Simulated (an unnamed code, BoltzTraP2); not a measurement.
# Band extrema and thermoelectric coefficients of NiWO4, part 3 of 5

Aim: where do the bands of NiWO4 have their extrema, how heavy are electrons and holes, and what Seebeck coefficient follows?

unnamed code; DFT LDA+U, scalar-relativistic, plane waves, PAW.

So far, gap on the ground-state mesh (eV): step 2 (a first look on a coarse mesh) 2.75; step 3 (the cell as tabulated) 2.94.

## 5. Search between mesh points

An extremum need not lie on a mesh point. Small steps around each candidate give slope and curvature, and a Newton step moves towards the true extremum.

input.yaml reads:

```yaml
crystal:
  lattice:
    - [4.5992, 0.0, 0.0]
    - [0.0, 5.6606, 0.0]
    - [-0.002569, 0.0, 4.906799]
  atoms:
    - { symbol: Ni, position: [0.5, 0.655796434, 0.0], spin: 1.84 }
    - { symbol: Ni, position: [0.5, 0.3442035674, 0.5], spin: -1.84 }
    - { symbol: W, position: [0.0, 0.1782923881, 0.0] }
    - { symbol: W, position: [0.0, 0.8217076114, 0.5] }
    - { symbol: O, position: [0.2174896112, 0.108584422, 0.6795521542] }
    - { symbol: O, position: [0.7825103888, 0.108584422, 0.3204478458] }
    - { symbol: O, position: [0.7825103894, 0.8914155772, 0.8204478449] }
    - { symbol: O, position: [0.2174896106, 0.8914155772, 0.1795521551] }
    - { symbol: O, position: [0.2598267279, 0.3764584651, 0.1532904702] }
    - { symbol: O, position: [0.7401732721, 0.3764584651, 0.8467095298] }
    - { symbol: O, position: [0.7401732727, 0.6235415353, 0.3467095303] }
    - { symbol: O, position: [0.2598267273, 0.6235415353, 0.6532904697] }
kpoints:
  mp_grid: { grid: [6, 4, 6] }
hamiltonian:
  xc: lda
  hubbard:
    sites: [{ species: Ni, l: d, u_eff: 6.2 }, { species: W, l: d, u_eff: 6.2 }]
    projectors: ortho-atomic
scf:
  occupations: { method: gaussian, width: 0.01 }
  n_extra_bands: 18
output:
  eigenvalues: true
  populations: true
  eigenstates:
    kpoints:
      - [-0.5, -0.5, 0.25]
      - [-0.449999993, -0.5, 0.249972071]
      - [-0.5, -0.438461028, 0.25]
      - [-0.5, -0.5, 0.303344056]
      - [-0.464644656, -0.456485376, 0.249980251]
      - [-0.464644656, -0.543514624, 0.249980251]
      - [-0.464644656, -0.5, 0.287700195]
      - [-0.464644656, -0.5, 0.212260307]
      [... 30 more points cut here ...]
magnetization:
  spin_polarized: true
checkpoint:
  read: start.run
  write: ck
  compress: false
  write_wavefunctions: false
  write_every: 100000
```

On the command line:

```console
> dft run input.yaml --threads 4 --pin off --max-ram 10240MiB --backend cpu --events-out ev --progress --plain --runs-dir out
```

Numbers of over 12 decimals in the logs are rounded to 6 here.

What it wrote:

```text
[...]
Crystal: 12 atoms, lattice volume = 127.745 Å³
Basis set: ecut = 420 eV, 2499 PW (Γ)
Bands: 74, of which v1, the nominal top of the filled ones, is band 56 counted from 1 (55 counted from 0)
Symmetry: 2 space group operations
[...]
k-points: 60 of 144 (time reversal used)
[...]
SCF iter   3: F=-36231.326578 eV  HF=-36231.326578 eV  |F-HF|=1.89e-10  |Δ(HF+E_count)|=  7.28e-11  Δρ=3.53e-7 (↑3.53e-7 ↓3.49e-7)  dr2=1.52e-10  dr2_m=5.69e-11  M=0.000 μB ∫|m|=3.827 μB  ethr=1.00e-12  ⟨swp⟩=1.0  Hψ=18240  notcnv=0
SCF 1 converged in 3 iterations: F = -36231.326578 eV  dr2 = 1.52e-10
[...]
Symmetry: 1 space group operations
k-points: 76 of 144 (time reversal used)
[...]
SCF iter   1: F=—  HF=-36231.326578 eV  |F-HF|=—  |Δ(HF+E_count)|=         —  Δρ=3.54e-7 (↑3.54e-7 ↓3.49e-7)  dr2=1.53e-10  dr2_m=5.69e-11  M=0.000 μB ∫|m|=3.827 μB  ethr=1.00e-12  ⟨swp⟩=1.0  Hψ=43975  notcnv=0
[...]
SCF converged after 3 iterations
Magnetization: 0.0000 μB (56.0000 up, 56.0000 down)
Absolute magnetization: 3.8332 μB (∫|ρ↑−ρ↓|, with the PAW one-centre terms)
[...]
Per-site moments (μB) at R_I (Å): [(1.672871, 0.839893), (-1.672871, 0.839893), (-0.00428873, 0.743773), (0.00428868, 0.743773), (-0.019764, 0.785946), (-0.019764, 0.785946), (0.019764, 0.785946), (0.019764, 0.785946), (-0.00056587, 0.743773), (-0.00056587, 0.743773), (0.000565917, 0.743773), (0.000565917, 0.743773)]
Free energy (F): -36231.326578 eV
[...]
Internal energy: -36231.326578 eV  (E = F + TS)
E sigma→0 (E₀):  -36231.326578 eV
Fermi energy:    11.082196 eV
[...]
--- Band table (eV; the first three rows and the last of 120) ---
  k-point 0 ↑: bands = [... 52 lower, 8.8491, 9.0657, 9.3718, 9.3973, 12.5504, 13.1262, 13.1520, 13.6453, ... 14 higher]
  k-point 1 ↑: bands = [... 52 lower, 8.9547, 9.1511, 9.3210, 9.3898, 12.6897, 13.1243, 13.2524, 13.5311, ... 14 higher]
  k-point 2 ↑: bands = [... 52 lower, 8.9829, 9.1095, 9.3061, 9.4100, 12.9611, 13.0795, 13.4536, 13.5038, ... 14 higher]
  k-point 59 ↓: bands = [... 52 lower, 8.7588, 8.8352, 9.2720, 9.5321, 12.6031, 12.7702, 13.5715, 13.6000, ... 14 higher]
Occupation matrices written to <dir>
--- Löwdin populations: 12 sites ---
  site symbol       q [e]    m [muB]
     0     Ni     16.7529     1.6775
     1     Ni     16.7529    -1.6775
     2      W     12.0622    -0.0120
     3      W     12.0622     0.0120
     4      O      6.7437    -0.0301
     5      O      6.7437    -0.0301
     6      O      6.7437     0.0301
     7      O      6.7437     0.0301
     8      O      6.7078    -0.0038
     9      O      6.7078    -0.0038
    10      O      6.7078     0.0038
    11      O      6.7078     0.0038
  spilling = 0.005035 (of n_electrons = 112.000000)
```

It took 1.8 min on 4 threads of Intel Xeon at 2.50GHz (Skylake/Cascade Lake), shared host; peak memory 2.3 GiB.

The cell carries a net spin moment of 0.00 μB and an absolute one of 3.83 μB, so the moments cancel.

## 6. Search between mesh points

input.yaml: that of step 5 with these lines changed.

```diff
@@ -33,10 +33,10 @@
     kpoints:
-      - [-0.5, -0.5, 0.25]
-      - [-0.449999993, -0.5, 0.249972071]
-      - [-0.5, -0.438461028, 0.25]
-      - [-0.5, -0.5, 0.303344056]
-      - [-0.464644656, -0.456485376, 0.249980251]
-      - [-0.464644656, -0.543514624, 0.249980251]
-      - [-0.464644656, -0.5, 0.287700195]
-      - [-0.464644656, -0.5, 0.212260307]
+      - [-0.517853073, -0.5, 0.245205422]
+      - [-0.501186404, -0.5, 0.245196112]
+      - [-0.517853073, -0.479487009, 0.245205422]
+      - [-0.517853073, -0.5, 0.262986774]
+      - [-0.506067958, -0.485495125, 0.245198839]
+      - [-0.506067958, -0.514504875, 0.245198839]
+      - [-0.506067958, -0.5, 0.257772153]
+      - [-0.506067958, -0.5, 0.232625524]
       [... 30 more points cut here ...]
```

What it wrote:

```text
[...]
Crystal: 12 atoms, lattice volume = 127.745 Å³
Basis set: ecut = 420 eV, 2499 PW (Γ)
Bands: 74, of which v1, the nominal top of the filled ones, is band 56 counted from 1 (55 counted from 0)
Symmetry: 2 space group operations
[...]
k-points: 60 of 144 (time reversal used)
[...]
0     Ni     16.7529     1.6775
     1     Ni     16.7529    -1.6775
     2      W     12.0622    -0.0120
     3      W     12.0622     0.0120
     4      O      6.7437    -0.0301
     5      O      6.7437    -0.0301
     6      O      6.7437     0.0301
     7      O      6.7437     0.0301
     8      O      6.7078    -0.0038
     9      O      6.7078    -0.0038
    10      O      6.7078     0.0038
    11      O      6.7078     0.0038
  spilling = 0.005035 (of n_electrons = 112.000000)
[key lines of the parts left out:]
SCF converged after 3 iterations
Magnetization: 0.0000 μB (56.0000 up, 56.0000 down)
Free energy (F): -36231.326578 eV
Fermi energy:    11.082196 eV
```

Run time: 1.7 min. Hardware: 4 threads; peak memory 2.3 GiB.

The cell carries a net spin moment of 0.00 μB and an absolute one of 3.83 μB, so the moments cancel.

## 7. Effective masses

Central differences along 13 directions give the curvature at each extremum. Two step lengths are used, which the caption names.

input.yaml: that of step 6 with these lines changed.

```diff
@@ -33,11 +33,11 @@
     kpoints:
-      - [-0.517853073, -0.5, 0.245205422]
-      - [-0.501186404, -0.5, 0.245196112]
-      - [-0.517853073, -0.479487009, 0.245205422]
-      - [-0.517853073, -0.5, 0.262986774]
-      - [-0.506067958, -0.485495125, 0.245198839]
-      - [-0.506067958, -0.514504875, 0.245198839]
-      - [-0.506067958, -0.5, 0.257772153]
-      - [-0.506067958, -0.5, 0.232625524]
-      [... 30 more points cut here ...]
+      - [-0.518645669, -0.5, 0.24420192]
+      - [-0.512789786, -0.5, 0.244198649]
+      - [-0.518645669, -0.4927927, 0.24420192]
+      - [-0.518645669, -0.5, 0.250449451]
+      - [-0.514504935, -0.494903669, 0.244199607]
+      - [-0.514504935, -0.505096331, 0.244199607]
+      - [-0.514504935, -0.5, 0.248617278]
+      - [-0.514504935, -0.5, 0.239781936]
+      [... 204 more points cut here ...]
 magnetization:
```

What it wrote:

```text
[...]
Crystal: 12 atoms, lattice volume = 127.745 Å³
Basis set: ecut = 420 eV, 2499 PW (Γ)
Bands: 74, of which v1, the nominal top of the filled ones, is band 56 counted from 1 (55 counted from 0)
Symmetry: 2 space group operations
[...]
k-points: 60 of 144 (time reversal used)
[...]
SCF iter   3: F=-36231.326578 eV  HF=-36231.326578 eV  |F-HF|=1.89e-10  |Δ(HF+E_count)|=  7.28e-11  Δρ=3.53e-7 (↑3.53e-7 ↓3.49e-7)  dr2=1.52e-10  dr2_m=5.69e-11  M=0.000 μB ∫|m|=3.827 μB  ethr=1.00e-12  ⟨swp⟩=1.0  Hψ=18240  notcnv=0
SCF 1 converged in 3 iterations: F = -36231.326578 eV  dr2 = 1.52e-10
[...]
Symmetry: 1 space group operations
k-points: 76 of 144 (time reversal used)
[...]
SCF iter   1: F=—  HF=-36231.326578 eV  |F-HF|=—  |Δ(HF+E_count)|=         —  Δρ=3.54e-7 (↑3.54e-7 ↓3.49e-7)  dr2=1.53e-10  dr2_m=5.69e-11  M=0.000 μB ∫|m|=3.827 μB  ethr=1.00e-12  ⟨swp⟩=1.0  Hψ=43975  notcnv=0
[...]
SCF converged after 3 iterations
Magnetization: 0.0000 μB (56.0000 up, 56.0000 down)
Absolute magnetization: 3.8332 μB (∫|ρ↑−ρ↓|, with the PAW one-centre terms)
[...]
Per-site moments (μB) at R_I (Å): [(1.672871, 0.839893), (-1.672871, 0.839893), (-0.00428873, 0.743773), (0.00428868, 0.743773), (-0.019764, 0.785946), (-0.019764, 0.785946), (0.019764, 0.785946), (0.019764, 0.785946), (-0.00056587, 0.743773), (-0.00056587, 0.743773), (0.000565917, 0.743773), (0.000565917, 0.743773)]
Free energy (F): -36231.326578 eV
[...]
Internal energy: -36231.326578 eV  (E = F + TS)
E sigma→0 (E₀):  -36231.326578 eV
Fermi energy:    11.082196 eV
[...]
--- Band table (eV; the first three rows and the last of 120) ---
  k-point 0 ↑: bands = [... 52 lower, 8.8491, 9.0657, 9.3718, 9.3973, 12.5504, 13.1262, 13.1520, 13.6453, ... 14 higher]
  k-point 1 ↑: bands = [... 52 lower, 8.9547, 9.1511, 9.3210, 9.3898, 12.6897, 13.1243, 13.2524, 13.5311, ... 14 higher]
  k-point 2 ↑: bands = [... 52 lower, 8.9829, 9.1095, 9.3061, 9.4100, 12.9611, 13.0795, 13.4536, 13.5038, ... 14 higher]
  k-point 59 ↓: bands = [... 52 lower, 8.7588, 8.8352, 9.2720, 9.5321, 12.6031, 12.7702, 13.5715, 13.6000, ... 14 higher]
Occupation matrices written to <dir>
--- Löwdin populations: 12 sites ---
  site symbol       q [e]    m [muB]
     0     Ni     16.7529     1.6775
     1     Ni     16.7529    -1.6775
     2      W     12.0622    -0.0120
     3      W     12.0622     0.0120
     4      O      6.7437    -0.0301
     5      O      6.7437    -0.0301
     6      O      6.7437     0.0301
     7      O      6.7437     0.0301
     8      O      6.7078    -0.0038
     9      O      6.7078    -0.0038
    10      O      6.7078     0.0038
    11      O      6.7078     0.0038
  spilling = 0.005035 (of n_electrons = 112.000000)
```

Wall time 4.1 min (4 threads); peak memory 2.7 GiB; 16 min of CPU time.

This step gave:

| Item | Value |
| --- | --- |
| gap | 2.921 eV |
| least direct gap at the extrema | 3.071 eV |

Principal masses from central differences at 0.008 and 0.03 1/Å; none where several bands meet, where no mass tensor could be fitted or where the gap at the point is too small for a parabola. Band extrema:

```
      band             point      k1    k2       k3  valleys in the zone  degeneracy  E - E_VBM (eV)  direct gap there (eV)  m1 (m_e)  m2 (m_e)  m3 (m_e)  DOS mass of one valley (m_e)  conductivity mass (m_e)  non-parabolicity (1/eV)
conduction  (0.48,-0.5,0.24)  0.4814  -0.5   0.2442                    2           2           2.921                  3.071      1.44      3.16      3.18                          2.43                     2.26                        -
conduction                 Γ       0     0        0                    1           2           2.936                  3.153     0.984      2.84      7.63                          2.77                        2                        -
   valence                 Z       0  -0.5        0                    1           2               0                  3.076      1.27      3.31      3.94                          2.55                     2.23                        -
   valence    (0.34,0,-0.35)   0.338     0  -0.3543                    2           2         -0.0291                  3.215      1.93      3.59       5.7                          3.41                     3.09                        -
```

Cartesian directions of the cell. Directional masses, by row:

```
      band             point  branch from the edge  offset from the edge (eV)  m along 100 (m_e)  m along 010 (m_e)  m along 001 (m_e)  m along 110 (m_e)  m along 101 (m_e)  m along 011 (m_e)  m along 111 (m_e)
conduction  (0.48,-0.5,0.24)                     1                          0               1.44               3.15               3.16               1.99               2.13               3.15                2.4
conduction                 Γ                     1                          0               3.91               2.84               1.12               3.29               1.14                1.6               1.42
   valence                 Z                     1                          0               1.31               3.38               3.67               1.87               2.43               3.43               2.64
   valence    (0.34,0,-0.35)                     1                          0               3.25               3.57               2.58               3.44               1.95                  3               2.31
```

The refined gap is 2.921 eV, 14 meV under the value on the ground-state mesh, which misses an extremum. Spin–orbit coupling is left out, and with these heavy atoms it can move the edges and change the masses.

(Part 3 of 5 ends here.)

[Launcher and loader lines and one remark on files are left out of these logs.]

[Logs are printed without paths, hosts, clocks, repeated set-up lines and the standing remarks that a program may print on its own settings, such as how far it seeks lower states.]

[Hosts, paths, dates, database ids (printed as entryN), source tags and the programs' standing remarks are cut or masked in the printed files.]
